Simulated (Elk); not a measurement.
## Electronic structure of magnetic EuGa4

Aim: the bands and densities of states of EuGa4 in the lowest state of several starts.

Method: PBE; all-electron APW+lo, Dirac cores, scalar-relativistic bands, in Elk 11.2.3 (patched build).

The database entry behind the starting cell differs from later determinations by our own check (about 0.5 % long), so it need not match the best structure at ambient conditions.

## Step 1: Set-up

The structure is tetragonal, space group I4/mmm (No. 139). The conventional cell has a = 4.420 Å, b = 4.420 Å, c = 10.720 Å, α = 90.00°, β = 90.00°, γ = 90.00°. Nearest to Eu lie 16 Ga at 3.38 to 3.47 Å. Nearest to Ga lie 8 Ga at 2.61 to 3.13 Å and 4 Eu at 3.47 Å. Ga has 5 Ga at 2.57 to 2.61 Å and 4 Eu at 3.38 Å nearest. Farther neighbours are not listed.

## Step 2: The magnetic state

Bands and densities of states are read from a converged potential, so the magnetic state comes first.

This is the lowest of the starts that converged (ferro +).

The last three numbers of an atom's line are a seed field in its sphere. It points against the wanted moment and shrinks by the factor reducebf each loop.

Input file elk.in:

```
tasks
  0

xctype
  20

reducebf
  0.6

epsengy
  1e-05

maxscl
  100

rgkmax
  7.0

nempty
  8

swidth
  0.003

lmaxi
  3

spinpol
  .true.

sppath
  './'

avec
  -4.17629473542 4.17629473542 10.12893202799
  4.17629473542 -4.17629473542 10.12893202799
  4.17629473542 4.17629473542 -10.12893202799

atoms
  2
  'Eu.in'
  1
  0.0000000000 0.0000000000 0.0000000000   0.000000 0.000000 -0.750000
  'Ga.in'
  4
  0.7500000000 0.2500000000 0.5000000000   0.000000 0.000000 0.000000
  0.2500000000 0.7500000000 0.5000000000   0.000000 0.000000 0.000000
  0.3800000000 0.3800000000 0.0000000000   0.000000 0.000000 0.000000
  0.6200000000 0.6200000000 0.0000000000   0.000000 0.000000 0.000000

ngridk
  8 8 8
```

Started as:

```
> OMP_NUM_THREADS=4 elk
```

Numbers of over 12 decimals in the logs are rounded to 6 here.

The program printed:

```text
Warning(init1): few empty states an atom for a second variation :    8.000000000
 they are its basis, with spin, DFT+U, afieldc (12 by default), in Hartree-Fock and RDMFT; 30 and more for pressures
Warning(gndstate): core states of species 2 leak from the muffin-tin :   0.7563117929E-03

--- INFO.OUT ---
┌─────────────────────────┐
│ Elk code version 11.2.3 │
└─────────────────────────┘

All units are atomic (Hartree, Bohr, etc.)

┌─────────────────────────────────────────────────┐
│ Ground-state run starting from atomic densities │
└─────────────────────────────────────────────────┘

Lattice vectors :
  -4.176294735       4.176294735       10.12893203
   4.176294735      -4.176294735       10.12893203
   4.176294735       4.176294735      -10.12893203

Species : 1 (Eu)
 parameters loaded from : Eu.in
 name : europium
 nuclear charge    :   -63.00000000
 electronic charge :    63.00000000
 atomic mass :    277013.4259
 muffin-tin radius :    2.800000000
 number of radial points in muffin-tin :   1393
 inner part over the whole radius :   0.9899008687E-02
 number on inner part of muffin-tin    :    997
 approximate nuclear radius :   0.9548609764E-04
 number of mesh points to nuclear radius :    510
 atomic positions (lattice), magnetic fields (Cartesian) :
  1 :   0.00000000  0.00000000  0.00000000    0.00000000  0.00000000 -0.75000000

Species : 2 (Ga)
 parameters loaded from : Ga.in
 name : gallium
 nuclear charge    :   -31.00000000
 electronic charge :    31.00000000
 atomic mass :    127097.2539
 muffin-tin radius :    2.400000000
 number of radial points in muffin-tin :    993
 inner part over the whole radius :   0.9952882137E-02
 number on inner part of muffin-tin    :    702
 approximate nuclear radius :   0.7562051033E-04
 number of mesh points to nuclear radius :    339
 atomic positions (lattice), magnetic fields (Cartesian) :
  1 :  -0.25000000  0.25000000  0.50000000    0.00000000  0.00000000  0.00000000
  2 :   0.25000000 -0.25000000  0.50000000    0.00000000  0.00000000  0.00000000
  3 :   0.38000000  0.38000000  0.00000000    0.00000000  0.00000000  0.00000000
  4 :  -0.38000000 -0.38000000  0.00000000    0.00000000  0.00000000  0.00000000

Total number of atoms per unit cell :    5
Total muffin-tin volume :    323.5756657
 ratio of muffin-tin to unit cell volume :   0.4578992412

Spin treatment :
 spin-polarised
 global magnetic field (Cartesian) :    0.000000000       0.000000000       0.000000000
 collinear magnetisation in z-direction

Number of Bravais lattice symmetries :   16
Number of crystal symmetries         :   16
Crystal has inversion symmetry
Real symmetric eigensolver will be used

k-point grid :      8     8     8
k-point offset :    0.000000000       0.000000000       0.000000000
k-point set is reduced with full crystal symmetry group
Total number of k-points :       59

Muffin-tin radius times maximum |G+k| :    7.000000000
 using average radius
Maximum |G+k| for APW functions       :    2.822580645
Maximum (1/2)|G+k|²                   :    3.983480749
Maximum |G| for potential and density :    12.00000000
Constant for pseudocharge density :    8
 order of it for each species :   15  15
 order of it for pair densities of each species (exact exchange by exxq0 0: 15) :   12   9
Radial integration step length :    1

G-vector grid sizes :     45    45    45
Number of G-vectors :    20623

Maximum angular momentum used for
 APW functions            :    8
 outer part of muffin-tin :    6
 inner part of muffin-tin :    3

Number of empty states         :     40
Total number of valence states :    150
Total number of core states    :    118

Third-order local-orbitals added for an l without core states : T
Total number of local-orbitals :    110

Exchange-correlation functional :     20     0     0
 Perdew-Burke-Ernzerhof, Phys. Rev. Lett. 77, 3865 (1996)
 gradient requirement :    1
 generalised gradient approximation (GGA)

Smearing type :    3
 Fermi-Dirac
Smearing width :   0.3000000000E-02
Effective electronic temperature (K) :    947.3250744

Mixing type :    3
 Broyden mixing, J. Phys. A: Math. Gen. 17, L317 (1984)

Kohn-Sham potential initialised from atomic data

┌──────────────────────────────┐
│ Self-consistent loop started │
└──────────────────────────────┘

┌─────────────────┐
│ Loop number : 1 │
└─────────────────┘

Energies :
 Fermi                       :     0.193561
 sum of occupied eigenvalues :     -11152.079857796
 electron kinetic            :      19680.222957613
 core electron kinetic       :      19009.708156995
 Coulomb                     :     -37764.092475597
 Coulomb potential           :     -30245.079658361
 nuclear-nuclear             :     -2048.4715929868
 electron-nuclear            :     -41231.220219266
 Hartree                     :      5515.5993366554
 Madelung                    :     -22641.552646417
 xc potential                :     -586.91648331960
 xc effective B-field        :    -0.213178
 external B-field            :      0.000000
 exchange                    :     -532.84102713748
 correlation                 :     -9.592448
 electron entropic           :    -0.12599725955781E-01
 total energy                :     -18626.315593127
 (external B-field energy excluded from total)

Density of states at Fermi energy :    469.3998888
 (states/Hartree/unit cell)

Estimated indirect band gap :   0.7642926605E-04
 from k-point 5 to k-point 34
Estimated direct band gap   :   0.2857369083E-03
 at k-point 34

Charges :
 core                        :    118.0000000
 valence                     :    69.00000000
 interstitial                :    8.545004509
 muffin-tins (core leakage)
  species : 1 (Eu)
   atom 1                    :    58.52110003     (  0.1927697389E-04)
  species : 2 (Ga)
   atom 1                    :    29.93239874     (  0.7854534422E-03)
   atom 2                    :    29.93239874     (  0.7854534422E-03)
   atom 3                    :    30.03454899     (  0.7893528414E-03)
   atom 4                    :    30.03454899     (  0.7893528414E-03)
 total in muffin-tins        :    178.4549955
 total calculated charge     :    186.9966119
 total charge                :    187.0000000
 error                       :   0.3388100156E-02

Moments :
 interstitial                :   0.2243898156
 muffin-tins
  species : 1 (Eu)
   atom 1                    :    4.063768711
  species : 2 (Ga)
   atom 1                    :  -0.5064387985E-02
   atom 2                    :  -0.5064387985E-02
   atom 3                    :  -0.7091650761E-02
   atom 4                    :  -0.7091650761E-02
 total in muffin-tins        :    4.039456634
 total moment                :    4.263846449

[... earlier loops left out ...]

┌──────────────────┐
│ Loop number : 24 │
└──────────────────┘

Energies :
 Fermi                       :     0.239806
 sum of occupied eigenvalues :     -11140.770198293
 electron kinetic            :      19731.010563696
 core electron kinetic       :      19009.208812389
 Coulomb                     :     -37813.584771636
 Coulomb potential           :     -30159.552020383
 nuclear-nuclear             :     -2048.4715929868
 electron-nuclear            :     -41415.976622798
 Hartree                     :      5650.8634441488
 Madelung                    :     -22733.808761444
 xc potential                :     -711.63443180150
 xc effective B-field        :    -0.594310
 external B-field            :      0.000000
 exchange                    :     -536.84675653447
 correlation                 :     -9.614251
 electron entropic           :    -0.15936995986169E-02
 total energy                :     -18629.036809486
 (external B-field energy excluded from total)

Density of states at Fermi energy :    49.88840633
 (states/Hartree/unit cell)

Estimated indirect band gap :   0.3093592388E-03
 from k-point 30 to k-point 53
Estimated direct band gap   :   0.7007717585E-03
 at k-point 53

Charges :
 core                        :    118.0000000
 valence                     :    69.00000000
 interstitial                :    7.083538310
 muffin-tins (core leakage)
  species : 1 (Eu)
   atom 1                    :    61.06172573     (  0.1795466580E-04)
  species : 2 (Ga)
   atom 1                    :    29.68427160     (  0.7528465910E-03)
   atom 2                    :    29.68427160     (  0.7528465910E-03)
   atom 3                    :    29.74309639     (  0.7563117929E-03)
   atom 4                    :    29.74309639     (  0.7563117929E-03)
 total in muffin-tins        :    179.9164617
 total calculated charge     :    186.9967542
 total charge                :    187.0000000
 error                       :   0.3245794912E-02

Moments :
 interstitial                :   0.1852072835
 muffin-tins
  species : 1 (Eu)
   atom 1                    :    6.829998484
  species : 2 (Ga)
   atom 1                    :  -0.1493136449E-01
   atom 2                    :  -0.1493136449E-01
   atom 3                    :  -0.2243955829E-01
   atom 4                    :  -0.2243955829E-01
 total in muffin-tins        :    6.755256638
 total moment                :    6.940463922

┌──────────────────────────────┐
│ Self-consistent loop stopped │
└──────────────────────────────┘

Warning : core states of species 2 leak from the muffin-tin :   0.7563117929E-03

Wrote STATE.OUT
```

Elapsed: 7.7 min, on 4 threads of Arm Neoverse V1, shared host; peak memory 0.61 GiB; 30 min of CPU time.

Spin moment in the muffin-tin sphere by atom:

```
atom  spin moment in the muffin-tin sphere (μB)
 Eu1                                       6.83
 Ga2                                      -0.01
 Ga3                                      -0.01
 Ga4                                      -0.02
 Ga5                                      -0.02
```

Read from the output:

* density of states at the Fermi level: 1.833 states/eV/cell
* moment between the spheres: 0.1852 μB
* magnetization: 6.940 μB
* final state: ferromagnetic

## Step 3: Levels along a path and on the mesh

The potential is kept. Point names follow a standard table for this cell's lattice and can differ from other conventions. The density of states is interpolated from the levels on the mesh (so its value at the Fermi level can differ from the smeared one of the ground-state run), and the bands are solved anew along a path of special points.

Changes to elk.in since step 2:

```diff
@@ -1,3 +1,7 @@
 tasks
-  0
+  10
+  20
+  15
+  33
+  73
 
@@ -42,3 +46,3 @@
   1
-  0.0000000000 0.0000000000 0.0000000000   0.000000 0.000000 -0.750000
+  0.0000000000 0.0000000000 0.0000000000   0.000000 0.000000 -0.000750
   'Ga.in'
@@ -52 +56,22 @@
   8 8 8
+
+wplot
+  300 60 1
+  -0.35000 0.25000
+
+plot1d
+  7 84
+  0.00000000 0.00000000 0.00000000
+  0.00000000 0.00000000 0.50000000
+  0.25000000 0.25000000 0.25000000
+  0.00000000 0.50000000 0.00000000
+  0.00000000 0.00000000 0.00000000
+  0.50000000 0.50000000 -0.50000000
+  0.29250059 0.70749941 -0.29250059
+
+plot3d
+  0 0 0
+  1 0 0
+  0 1 0
+  0 0 1
+  32 32 32
```

Started as:

```
> OMP_NUM_THREADS=4 elk
```

The program printed:

```text
┌─────────────────────────────────┐
│ Elk code version 11.2.3 started │
└─────────────────────────────────┘

Info(readinput): the functional depends on the density's gradient
 muffin-tin radial points multiplied by    2.00000
 (not where nrmtscf is given)

┌───────────────────┐
│ Current task : 10 │
└───────────────────┘

Info(writedos):
 Total density of states written to TDOS.OUT

 Partial density of states written to PDOS_Sss_Aaaaa.OUT
 for all species and atoms

 Spin-quantisation axis :    0.000000000       0.000000000       1.000000000

 Eigenvalues of a random matrix symmetrised with the site
 symmetries in the Yₗₘ basis written to ELMIREP.OUT for all
 species and atoms. Degenerate eigenvalues correspond to
 irreducible representations of each site symmetry group

 Interstitial density of states written to IDOS.OUT

 Fermi energy is at zero in plots

 DOS units are states/Hartree/unit cell

┌───────────────────┐
│ Current task : 20 │
└───────────────────┘

Info(bandstr):
 Band structure plot written to BAND.OUT

 Fermi energy is at zero in plot

 Vertex location lines written to BANDLINES.OUT

┌───────────────────┐
│ Current task : 15 │
└───────────────────┘

Warning(init1): few empty states an atom for a second variation :    8.000000000
 they are its basis, with spin, DFT+U, afieldc (12 by default), in Hartree-Fock and RDMFT; 30 and more for pressures

Info(writelsj):
 muffin-tin L, S and J expectation values written to LSJ.OUT

┌───────────────────┐
│ Current task : 33 │
└───────────────────┘

Info(rhoplot): 3D density plot written to RHO3D.OUT

┌───────────────────┐
│ Current task : 73 │
└───────────────────┘

Info(vecplot):
 3D magnetisation density written to MAG3D.OUT

┌──────────────────┐
│ Elk code stopped │
└──────────────────┘
```

Elapsed: 2.8 min, on 4 threads; peak memory 0.78 GiB; 9.9 min of CPU time.

The electronic bands at the labelled points (eV, zero at the Fermi level; # counts the bands kept):

```
          point  up #13  up #14  up #15  up #16  down #6  down #7  down #8  down #9
              Γ   -0.51   -0.45    0.77    0.77    -2.54    -0.18     0.56     0.56
0.52 of the way   -0.51   -0.50    0.98    2.13    -1.98    -1.79     1.18     2.22
              X   -0.52   -0.50    1.04    1.97    -2.32    -2.01     1.03     2.14
0.57 of the way   -0.51   -0.51    0.25    2.26    -2.27    -2.07     0.35     2.39
              P   -0.52   -0.51   -0.02    2.62    -2.18    -2.18     0.04     2.84
0.47 of the way   -0.51   -0.47    0.54    2.06    -2.61    -1.54     0.81     2.36
              N   -0.12   -0.01    0.04    0.17    -0.48    -0.37     0.12     0.50
        halfway   -0.50   -0.35   -0.08    1.19    -1.65    -0.61    -0.11     1.36
              Γ   -0.51   -0.45    0.77    0.77    -2.54    -0.18     0.56     0.56
        halfway   -0.50    0.15    0.36    0.94    -2.55     0.45     0.58     0.95
              M   -0.41   -0.19    1.09    1.09    -0.16    -0.01     1.26     1.47
        halfway   -0.38   -0.01    1.17    1.39    -0.70    -0.20     1.53     1.54
              S   -0.48   -0.21    0.28    0.65    -1.36    -0.35     0.13     0.84
```

The density of states has structure finer than the step of the table below, so its rows give means over 0.5 eV, whole bins alone (the curve runs from -9.52 to 6.75 eV). Peaks (eV: height): up -0.54: 35.1; down 4.14: 17.4; Eu1 f up -0.54: 33.5; Eu1 f down 4.14: 15.4; Ga2 p up -2.12: 0.129, 3.97: 0.113, 5.28: 0.18, 6.20: 0.177.

Density of states against energy, zero at the Fermi level; means over each step; values in states/eV/cell:

```
energy (eV)     up   down  Eu1 f up  Eu1 f down  Ga2 p up  Ga2 p down
       -9.0  0.582  0.576    1.3e-4      1.0e-4    0.0100     0.00983
       -8.5  0.357  0.382    1.0e-4      1.0e-4   0.00816     0.00865
       -8.0  0.585  0.536    2.0e-4      1.4e-4    0.0167      0.0155
       -7.5  0.778  0.810    4.5e-4      3.0e-4    0.0242      0.0254
       -7.0  0.489  0.507    4.6e-4      2.9e-4    0.0164      0.0172
       -6.5  0.300  0.288    4.3e-4      2.5e-4   0.00905     0.00928
       -6.0  0.607  0.548   0.00125      6.8e-4    0.0123      0.0109
       -5.5  0.885  0.893   0.00270     0.00149    0.0222      0.0221
       -5.0  0.590  0.625   0.00239     0.00129    0.0179      0.0184
       -4.5  0.482  0.474   0.00248     0.00107    0.0192      0.0181
       -4.0  0.659  0.618   0.00393     0.00147    0.0322      0.0292
       -3.5  0.595  0.537   0.00397     0.00118    0.0405      0.0347
       -3.0  0.866  0.839   0.00705     0.00150    0.0743      0.0728
       -2.5   1.23  0.998    0.0142     0.00206     0.109      0.0985
       -2.0   1.47   1.40    0.0393     0.00293     0.116       0.120
       -1.5   1.30   1.26     0.138     0.00485    0.0892       0.102
       -1.0   1.25   1.02     0.450     0.00639    0.0592      0.0819
       -0.5   13.5  0.633      12.6     0.00526    0.0506      0.0513
        0.0  0.761  0.397     0.283     0.00405    0.0295      0.0269
        0.5   1.43  0.988     0.137      0.0108    0.0593      0.0621
        1.0   1.28   1.28    0.0505      0.0170    0.0471      0.0547
        1.5   1.56   1.15    0.0364      0.0236    0.0591      0.0563
        2.0   1.54   1.51    0.0252      0.0505    0.0570      0.0641
        2.5   1.53   1.50    0.0183      0.0858    0.0644      0.0768
        3.0   1.75   1.66    0.0180       0.204    0.0705      0.0760
        3.5   2.24   2.56    0.0187       0.826    0.0919      0.0827
        4.0   2.21   9.75    0.0133        7.94    0.0932      0.0603
        4.5   1.40   5.46    0.0105        3.57    0.0821      0.0918
        5.0   1.76   2.55    0.0139       0.465     0.129      0.0960
        5.5   1.52   1.99    0.0130       0.180     0.124       0.118
        6.0   1.62   1.79    0.0130       0.111     0.128       0.132
```

## Step 4: Summary of results

```json
{
  "state": "ferromagnetic",
  "largest moment": "6.83 μB"
}
```

What this shows: Right at the Fermi level (the table gives means over its steps) the density of states is 0.59 states/eV a cell for spin up and 0.38 for spin down. Within the window shown, the centres of the Eu1 f states of the two spins lie 4.6 eV apart, a rough measure of the splitting of the spins. The state is the lowest of the starts that converged; no opposed start was among them. These are Kohn–Sham levels without spin–orbit coupling. The f shell is half filled, so the spin-only picture is fair. Without a U the functional spreads the 4f electrons too much, so the state and its energies are unreliable.

[Logs and program files are shortened in this print: banners, set-up blocks, solver, clock and traceback lines can be left out without a mark of their own.]

[Logs are printed without paths, hosts, clocks, repeated set-up lines and the standing remarks that a program may print on its own settings, such as how far it seeks lower states.]

[Hosts, paths, dates, database ids (printed as entryN), source tags and the programs' standing remarks are cut or masked in the printed files.]

[Where a cell is said to come from a database of computed structures, the database is the Materials Project.]
